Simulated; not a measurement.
## Quasiparticle gap of HfIN (layers cut from the bulk crystal)

Aim: the quasiparticle gap of HfIN (layers cut from the bulk crystal), starting from PBEsol.

Calculated with an electronic-structure code; PBEsol, then G0W0 on it, plane waves, PAW.

**1. Set-up**

The cell holds 12 atoms: 4 I, 4 Hf and 4 N. Its edges and angles: a = 3.693 Å, b = 3.693 Å, c = 62.600 Å, α = 90.0°, β = 90.0°, γ = 120.0°. It derives from HfIN. Regions: layer 1, 6 atoms (2 I, 2 Hf and 2 N); layer 2, 6 atoms (2 I, 2 Hf and 2 N). Vacuum lies along c.

Structure file:

```cif
data_structure
_symmetry_space_group_name_H-M 'P 1'
_symmetry_Int_Tables_number 1
_cell_length_a 3.6928
_cell_length_b 3.6928
_cell_length_c 62.6000
_cell_angle_alpha 90.000
_cell_angle_beta 90.000
_cell_angle_gamma 120.000
_cell_volume 739.28
loop_
_atom_site_label
_atom_site_type_symbol
_atom_site_fract_x
_atom_site_fract_y
_atom_site_fract_z
_atom_site_occupancy
I1 I 0.60695 0.39305 0.35866 1
Hf2 Hf 0.27362 0.72638 0.39380 1
N3 N 0.94029 0.05971 0.40011 1
N4 N 0.27362 0.72638 0.42771 1
Hf5 Hf 0.94029 0.05971 0.43402 1
I6 I 0.60695 0.39305 0.46915 1
I7 I 0.94029 0.05971 0.53085 1
Hf8 Hf 0.60695 0.39305 0.56598 1
N9 N 0.27362 0.72638 0.57229 1
N10 N 0.60695 0.39305 0.59989 1
Hf11 Hf 0.27362 0.72638 0.60620 1
I12 I 0.94029 0.05971 0.64134 1
```

The start is a generated structure, not a measured one. At the settings of the band run the largest force is still 0.11 eV/Å. Spin-orbit coupling is left out unless a step names it. The Coulomb interaction is cut off across the vacuum.

**2. Relaxation**

Gaps follow bond lengths, so the structure is brought to rest first.

This step: DFT, PBEsol-D3(BJ), plane waves, PAW; PAW set soft_1.

input.yaml

```yaml
crystal:
  lattice:
    - [3.6927611012, 0.0, 0.0]
    - [-1.8463805506, 3.1980249237, 0.0]
    - [0.0, 0.0, 62.6]
  atoms:
    - { symbol: I, position: [0.60695307, 0.39304693, 0.3586622646] }
    - { symbol: Hf, position: [0.27361974, 0.72638026, 0.3937986288] }
    - { symbol: "N", position: [0.94028641, 0.05971359, 0.4001051757] }
    - { symbol: "N", position: [0.27361974, 0.72638026, 0.4277119392] }
    - { symbol: Hf, position: [0.94028641, 0.05971359, 0.434018486] }
    - { symbol: I, position: [0.60695307, 0.39304693, 0.4691548503] }
    - { symbol: I, position: [0.94028641, 0.05971359, 0.5308451497] }
    - { symbol: Hf, position: [0.60695307, 0.39304693, 0.565981514] }
    - { symbol: "N", position: [0.27361974, 0.72638026, 0.5722880608] }
    - { symbol: "N", position: [0.60695307, 0.39304693, 0.5998948243] }
    - { symbol: Hf, position: [0.27361974, 0.72638026, 0.6062013712] }
    - { symbol: I, position: [0.94028641, 0.05971359, 0.6413377354] }
  periodic: [true, true, false]
kpoints:
  mp_grid: { grid: [6, 6, 1] }
hamiltonian:
  xc: pbesol
  dispersion: d3bj
  pseudopotentials: { kind: paw, paw: { folder: soft_1 }, xc_functional: pbe }
scf:
  occupations: { method: fermi_dirac, width: 0.02 }
relax:
  f_tol: 0.01
  max_steps: 100
  cell: {}
output:
  write_density: true
  write_potential: true
  elf: true
  volumetric_format: npy
```

Launch:

```
> dft run input.yaml --threads 2 --pin off --max-ram 92160MiB --backend cuda --events-out ev --progress --plain --runs-dir out --devices 1 --max-vram 13GiB
```

Numbers of over 12 decimals in the logs are rounded to 6 here.

Output:

```text
GPUs: using 1 of 1 available (devices: 1).
Engine: dft, x86_64-unknown-linux-gnu
Pseudopotentials: kind: paw
Pseudopotential: I, paw, valence charge 17, recommended cutoff 420 eV (normal), soft_1/I.paw
Pseudopotential: Hf, paw, valence charge 26, recommended cutoff 420 eV (normal), soft_1/Hf.paw
Pseudopotential: N, paw, valence charge 5, recommended cutoff 420 eV (normal), soft_1/N.paw
Functional definition: PBEsol
  exchange = pbesol_x
  correlation = pbesol_c
device memory: the entry about to start is reckoned to put 4.6 GiB on a device that reports 57.6 GiB free (of which the cap on the GPU budget leaves the run 13.0 GiB)
GPU FFT provider: cuFFT
GPU libraries: cuBLAS 13.8.2, cuFFT 12.4.0, cuSOLVER 12.3.4
Crystal: 12 atoms, lattice volume = 739.277 Å³
Basis set: ecut = 420 eV, 14465 PW (Γ), exchange–correlation on 50×50×864 points (8 copies of the dense FFT grid, shifted against one another)
Bands: 116, of which v1, the nominal top of the filled ones, is band 96 counted from 1 (95 counted from 0)
Symmetry: 12 space group operations
Space group: P-3m1 (ITA 164), of the structure as read, at distance tolerance 9.0e-5 Å
k-points: 7 of 36
Non-local potential: I, projectors of the file, l = 0: 2, l = 1: 2, l = 2: 2, l = 3: 1
Non-local potential: Hf, projectors of the file, l = 0: 3, l = 1: 2, l = 2: 2, l = 3: 3
Non-local potential: N, projectors of the file, l = 0: 2, l = 1: 2, l = 2: 1
PAW form: soft (Blöchl's): semilocal exchange-correlation on the pseudo side does not see the compensation charge
PAW frozen core: I, regenerated for the run's functional, and the local potential with it (the file was generated under x = pbe(κ = 0.804, μ = 0.219515), c = pbe(β = 0.066725))
PAW frozen core: Hf, regenerated for the run's functional, and the local potential with it (the file was generated under x = pbe(κ = 0.804, μ = 0.219515), c = pbe(β = 0.066725))
PAW frozen core: N, regenerated for the run's functional, and the local potential with it (the file was generated under x = pbe(κ = 0.804, μ = 0.219515), c = pbe(β = 0.066725))
PAW one-centre angular grid: I, 590 points (default); XC on 64 Gauss nodes
PAW one-centre angular grid: Hf, 590 points (default); XC on 64 Gauss nodes
PAW one-centre angular grid: N, 110 points (default); XC on 64 Gauss nodes
Initial density: superposition of atomic densities (neutral atoms: chi_scale 0, normalization atom)
Initial wavefunctions: pseudopotential atomic-orbital guess
GPU buffer pool allocated for 270000 grid points (all kernels)
GPU transforms: local potential and band sums: pruned to the plane-wave sphere, on 25×25×432
Functional: x = pbesol(κ = 0.804, μ = 0.123457), c = pbesol(β = 0.046)
SCF iter   1: F=—  HF=-93672.838584 eV  |F-HF|=—  |Δ(HF+E_count)|=         —  Δρ=6.78e-2  dr2=5.57e1  ethr=3.10e-3  ⟨swp⟩=10.3  Hψ=4313  notcnv=0  defer=16
preconditioner: auto → LDOS  [insulator: Δε(μ)=0.091 eV  Ē_g=12.747 eV  σ=0.020 eV  W_gap=0.81  n_scr=156 (ndim 8)  ℏωp=15.0 eV  f_vac=0.661  D(μ)=1.25/eV (n_scr^D=10)  ε∞_Penn≈2.4  β→1.0]
SCF iter   2: F=—  HF=-93699.748838 eV  |F-HF|=—  |Δ(HF+E_count)|=    2.69e1  Δρ=1.38e-1  dr2=2.08e2  ethr=3.10e-3  ⟨swp⟩=5.9  Hψ=2124  notcnv=0  defer=102  recentre
SCF iter   3: F=—  HF=-93660.265487 eV  |F-HF|=—  |Δ(HF+E_count)|=    3.95e1  Δρ=1.33e-2  dr2=2.22e0  ethr=3.10e-3  ⟨swp⟩=5.0  Hψ=2412  notcnv=0  defer=76
SCF iter   4: F=—  HF=-93659.828572 eV  |F-HF|=—  |Δ(HF+E_count)|=   4.37e-1  Δρ=4.48e-3  dr2=6.54e-1  ethr=1.16e-3  ⟨swp⟩=3.7  Hψ=1565  notcnv=0  defer=88
SCF iter   5: F=—  HF=-93659.832047 eV  |F-HF|=—  |Δ(HF+E_count)|=   3.48e-3  Δρ=3.45e-3  dr2=7.93e-1  ethr=3.40e-4  ⟨swp⟩=5.6  Hψ=1896  notcnv=0  defer=88
SCF iter   6: F=—  HF=-93659.730942 eV  |F-HF|=—  |Δ(HF+E_count)|=   1.01e-1  Δρ=2.06e-3  dr2=1.61e-1  ethr=3.40e-4  ⟨swp⟩=3.6  Hψ=1117  notcnv=0  defer=88
SCF iter   7: F=—  HF=-93659.711989 eV  |F-HF|=—  |Δ(HF+E_count)|=   1.90e-2  Δρ=1.23e-3  dr2=4.52e-2  ethr=8.39e-5  ⟨swp⟩=4.9  Hψ=1348  notcnv=0  defer=88
SCF iter   8: F=—  HF=-93659.705883 eV  |F-HF|=—  |Δ(HF+E_count)|=   6.11e-3  Δρ=5.26e-4  dr2=2.35e-3  ethr=2.35e-5  ⟨swp⟩=4.6  Hψ=1510  notcnv=0  defer=88
SCF iter   9: F=—  HF=-93659.704881 eV  |F-HF|=—  |Δ(HF+E_count)|=   1.00e-3  Δρ=2.46e-4  dr2=8.06e-4  ethr=1.23e-6  ⟨swp⟩=3.6  Hψ=1941  notcnv=0  defer=88
SCF iter  10: F=—  HF=-93659.705262 eV  |F-HF|=—  |Δ(HF+E_count)|=   3.80e-4  Δρ=1.23e-4  dr2=2.75e-4  ethr=4.20e-7  ⟨swp⟩=3.1  Hψ=1475  notcnv=0  defer=88
SCF iter  11: F=—  HF=-93659.704680 eV  |F-HF|=—  |Δ(HF+E_count)|=   5.82e-4  Δρ=5.23e-5  dr2=1.35e-5  ethr=1.43e-7  ⟨swp⟩=3.0  Hψ=1240  notcnv=0  defer=88
SCF iter  12: F=—  HF=-93659.705983 eV  |F-HF|=—  |Δ(HF+E_count)|=   1.30e-3  Δρ=2.44e-5  dr2=1.86e-6  ethr=7.03e-9  ⟨swp⟩=3.3  Hψ=1635  notcnv=0  defer=88
SCF iter  13: F=—  HF=-93659.705985 eV  |F-HF|=—  |Δ(HF+E_count)|=   2.65e-6  Δρ=9.39e-6  dr2=5.70e-7  ethr=9.68e-10  ⟨swp⟩=3.0  Hψ=1638  notcnv=0  defer=88
SCF iter  14: F=-93659.705986 eV  HF=-93659.705986 eV  |F-HF|=1.25e-8  |Δ(HF+E_count)|=   3.49e-7  Δρ=2.91e-6  dr2=5.98e-8  ethr=5.21e-11  ⟨swp⟩=13.4  Hψ=9242  notcnv=0
SCF 1 converged in 14 iterations: F = -93659.705986 eV  dr2 = 5.98e-8
[...]
relax step   5: F+E_penalty+E_count = -93659.90656355 eV  Δ(F+E_penalty+E_count) = -5.354e-3 eV  max|allowed force component| = 3.229e-2 eV/Å  Δτ_max = 0.0560 Å  P = -0.133 N/m  Ω = 718.542 Å³  energy of the carried Pulay correction = +6.349e-3 eV  fix = [c, alpha, beta]  reactions: c -0.000 N/m  (8 SCF iters, dr2 threshold 9.35e-7 eV, accepted)
relax step   6: F+E_penalty+E_count = -93659.90694427 eV  Δ(F+E_penalty+E_count) = -3.807e-4 eV  max|allowed force component| = 4.973e-2 eV/Å  Δτ_max = 0.0085 Å  P = +0.206 N/m  Ω = 717.599 Å³  energy of the carried Pulay correction = +6.641e-3 eV  fix = [c, alpha, beta]  reactions: c +0.000 N/m  (7 SCF iters, dr2 threshold 6.52e-8 eV, accepted)
relax step   7: F+E_penalty+E_count = -93659.90698987 eV  Δ(F+E_penalty+E_count) = -4.559e-5 eV  max|allowed force component| = 7.985e-4 eV/Å  Δτ_max = 0.0024 Å  P = +0.005 N/m  Ω = 718.008 Å³  energy of the carried Pulay correction = +6.514e-3 eV  fix = [c, alpha, beta]  reactions: c +0.000 N/m  (5 SCF iters, dr2 threshold 1.55e-7 eV, accepted)
relax step   8: F+E_penalty+E_count = -93659.90156779 eV  Δ(F+E_penalty+E_count) = +5.422e-3 eV  max|allowed force component| = 8.010e-4 eV/Å  Δτ_max = 0.0000 Å  P = -0.081 N/m  Ω = 718.008 Å³  fix = [c, alpha, beta]  reactions: c -0.000 N/m  stress off target by 8.11e-2 N/m on what of the cell is left free  SCF on the basis re-selected at this cell (its energy is not comparable with the rows above)  (9 SCF iters)
relax step   9: F+E_penalty+E_count = -93659.90164878 eV  Δ(F+E_penalty+E_count) = -8.100e-5 eV  max|allowed force component| = 4.307e-4 eV/Å  Δτ_max = 0.0010 Å  P = +0.000 N/m  Ω = 717.780 Å³  energy of the carried Pulay correction = +7.082e-5 eV  fix = [c, alpha, beta]  reactions: c +0.000 N/m  (7 SCF iters, dr2 threshold 2.15e-9 eV, accepted)
relax step  10: F+E_penalty+E_count = -93659.90160350 eV  Δ(F+E_penalty+E_count) = +4.528e-5 eV  max|allowed force component| = 4.380e-4 eV/Å  Δτ_max = 0.0000 Å  P = -0.000 N/m  Ω = 717.780 Å³  fix = [c, alpha, beta]  reactions: c -0.000 N/m  stress off target by 2.71e-4 N/m on what of the cell is left free  SCF on the basis re-selected at this cell (its energy is not comparable with the rows above)  (9 SCF iters)
basis re-selected at this cell: Δ(F+E_penalty+E_count) = +4.528e-5 eV, ΔP = -0.001 N/m vs the last step (what re-selecting the basis moved, of the pressure what is left beyond the Pulay correction that the steps carried, after the strain that the cell walked since its last selection, with what the two solves' SCF thresholds leave and, on support functions, any second-order correction that the steps lacked; it is no m [...]
SCF converged after 9 iterations
Free energy (F): -93659.901604 eV
Harris-Foulkes:  -93659.901604 eV  (|F-HF|=2.47e-10)
Internal energy: -93659.901604 eV  (E = F + TS)
E sigma→0 (E₀):  -93659.901604 eV
Fermi energy:    -4.469251 eV
--- Per-component energies (eV) ---
  E_band       = -5006.535692
  E_kinetic    = 2788.833000
  E_local      = -2732366.164209  (includes V_loc(G=0)·N_el)
  E_nonlocal   = 886.785833
  E_hartree    = 1363552.670133
  E_xc         = -1726.731941
  E_vxc        = -1767.578759  (∫ρ·V_xc dr)
  E_paw        = -49618.741162  (= ΣΔE_a)
  E_vpaw       = -1653.744880  (= ΣTr[D̂ρ^β])
  E_aug_tail   = -0.006417  (compensation charges beyond the density's cutoff)
  E_ewald      = 1322820.340350
  E_disp       = -3.652353  (pairwise vdW)
  E_core_change = 6.765163  (= ΣΔE_core)
  E_smearing   = -0.000000  (= −TS)
  E_closure    = 0.000000  (closes the sum)
  Σ components = -93659.901604   (vs F -93659.901604, Δ=0.00e0)
--- Forces (eV/Å), atoms counted from 1 ---
  atom   1  I      0.00000000     0.00000000    -0.00018701
  atom   2  Hf     0.00000000     0.00000000    -0.00002296
  atom   3  N      0.00000000    -0.00000000    -0.00043805
  atom   4  N      0.00000000     0.00000000     0.00025530
  atom   5  Hf     0.00000000    -0.00000000     0.00000755
  atom   6  I      0.00000000    -0.00000000    -0.00001355
  atom   7  I      0.00000000     0.00000000     0.00001355
  atom   8  Hf     0.00000000     0.00000000    -0.00000755
  atom   9  N     -0.00000000    -0.00000000    -0.00025530
  atom  10  N      0.00000000     0.00000000     0.00043805
  atom  11  Hf    -0.00000000    -0.00000000     0.00002296
  atom  12  I     -0.00000000    -0.00000000     0.00018701
  max |Σ_I F_I| component: 2.31e-17 eV/Å
--- 2D stress c σ (N/m, compression-positive) ---
       -0.000271       0.000000       0.000000
       -0.000000      -0.000271       0.000000
        0.000000       0.000000      -0.000000
  P = ½ c Tr σ = -0.0003 N/m
--- Band table (eV; the first three rows and the last of 7) ---
  k-point 0: bands = [... 92 lower, -4.9514, -4.9514, -4.8912, -4.8912, -2.8163, -2.7363, -2.7325, -2.7325, ... 16 higher]
  k-point 1: bands = [... 92 lower, -5.6052, -5.5754, -5.4214, -5.3184, -2.5961, -2.5185, -2.4539, -2.4215, ... 16 higher]
  k-point 2: bands = [... 92 lower, -6.3030, -6.1619, -6.1357, -6.0211, -2.2986, -2.2226, -2.1859, -2.1484, ... 16 higher]
  k-point 6: bands = [... 92 lower, -7.2492, -7.1361, -6.2060, -6.2060, -4.0344, -4.0344, -2.7233, -2.7233, ... 16 higher]
  ° read free of the cell's end (the report's vacuum.weakly_bound_levels)
--- Relaxed structure (8 steps of the walk, 8 accepted, 2 SCFs on fresh bases) ---
  F+E_penalty+E_count = -93659.90160350 eV   max|allowed force component| = 4.380e-4 eV/Å   (the final SCF, on the basis selected at the relaxed cell)
  cell:  # Å, volume = 717.7804 Å³
    - [3.638675, 0, 0]
    - [-1.819338, 3.151185, 0]
    - [0, 0, 62.6]
  atoms:
    - { symbol: I, position: [0.606953, 0.393047, 0.364432] }
    - { symbol: Hf, position: [0.27361974, 0.726380, 0.399125] }
    - { symbol: N, position: [0.940286, 0.059714, 0.405451] }
    - { symbol: N, position: [0.27361974, 0.726380, 0.433201] }
    - { symbol: Hf, position: [0.940286, 0.059714, 0.439523] }
    - { symbol: I, position: [0.606953, 0.393047, 0.474099] }
    - { symbol: I, position: [0.940286, 0.059714, 0.525901] }
    - { symbol: Hf, position: [0.606953, 0.393047, 0.560477] }
    - { symbol: N, position: [0.27361974, 0.726380, 0.566799] }
    - { symbol: N, position: [0.606953, 0.393047, 0.594549] }
    - { symbol: Hf, position: [0.27361974, 0.726380, 0.600875] }
    - { symbol: I, position: [0.940286, 0.059714, 0.635568] }
```

Run time: 40 s. Hardware: 1 × NVIDIA H100 80GB HBM3 (shared by 6 runs) with 2 threads of AMD EPYC 7R13 (Zen 3), shared host; peak memory 1.2 GiB.

The steps of the relaxation:

```tsv
step	energy less that of the first step (eV)	largest force component (eV/Å)	volume (Å³)
1	0.0000	0.3042	739.28
2	-0.1156	0.4000	716.33
3	-0.1931	0.1358	715.52
4	-0.1952	0.1223	717.54
5	-0.2006	0.0323	718.54
6	-0.2010	0.0497	717.60
7	-0.2010	0.0008	718.01
8*	-0.1956	0.0008	718.01
9	-0.1957	0.0004	717.78
10*	-0.1956	0.0004	717.78
```

Relaxation steps marked * repeat the geometry before them on a plane-wave basis chosen anew for their cell, so energy and pressure can jump there.

The run keeps the 12 symmetry operations that it works with, so distortions that break them were not tested.

```tsv
cell as run	before	after	change
a (Å)	3.693	3.639	-1.5 %
b (Å)	3.693	3.639	-1.5 %
```

The atoms that moved most (Å, along periodic axes as changes of fractional coordinates times the final cell, across vacuum about the mean position):

```tsv
atom	dx	dy	dz	length
I12	0.000	0.000	-0.361	0.361
I1	0.000	0.000	0.361	0.361
Hf5	0.000	0.000	0.345	0.345
Hf8	0.000	0.000	-0.345	0.345
N9	0.000	0.000	-0.344	0.344
N4	0.000	0.000	0.344	0.344
N10	0.000	0.000	-0.335	0.335
N3	0.000	0.000	0.335	0.335
```

(Part 1 of 3 ends here.)

[Paths, hosts, dates, memory and timing lines, banners, echoed tables and standing remarks are left out of the program output.]

[Logs are printed without paths, hosts, clocks, repeated set-up lines and the standing remarks that a program may print on its own settings, such as how far it seeks lower states.]

[Runs of the session that timed out or met a known fault of the program may be left out.]

[Cells called generated may have been cut or substituted from an entry of the Crystallography Open Database or the Materials Project.]

[Hosts, paths, dates, database ids (printed as entryN), source tags and the programs' standing remarks are cut or masked in the printed files.]
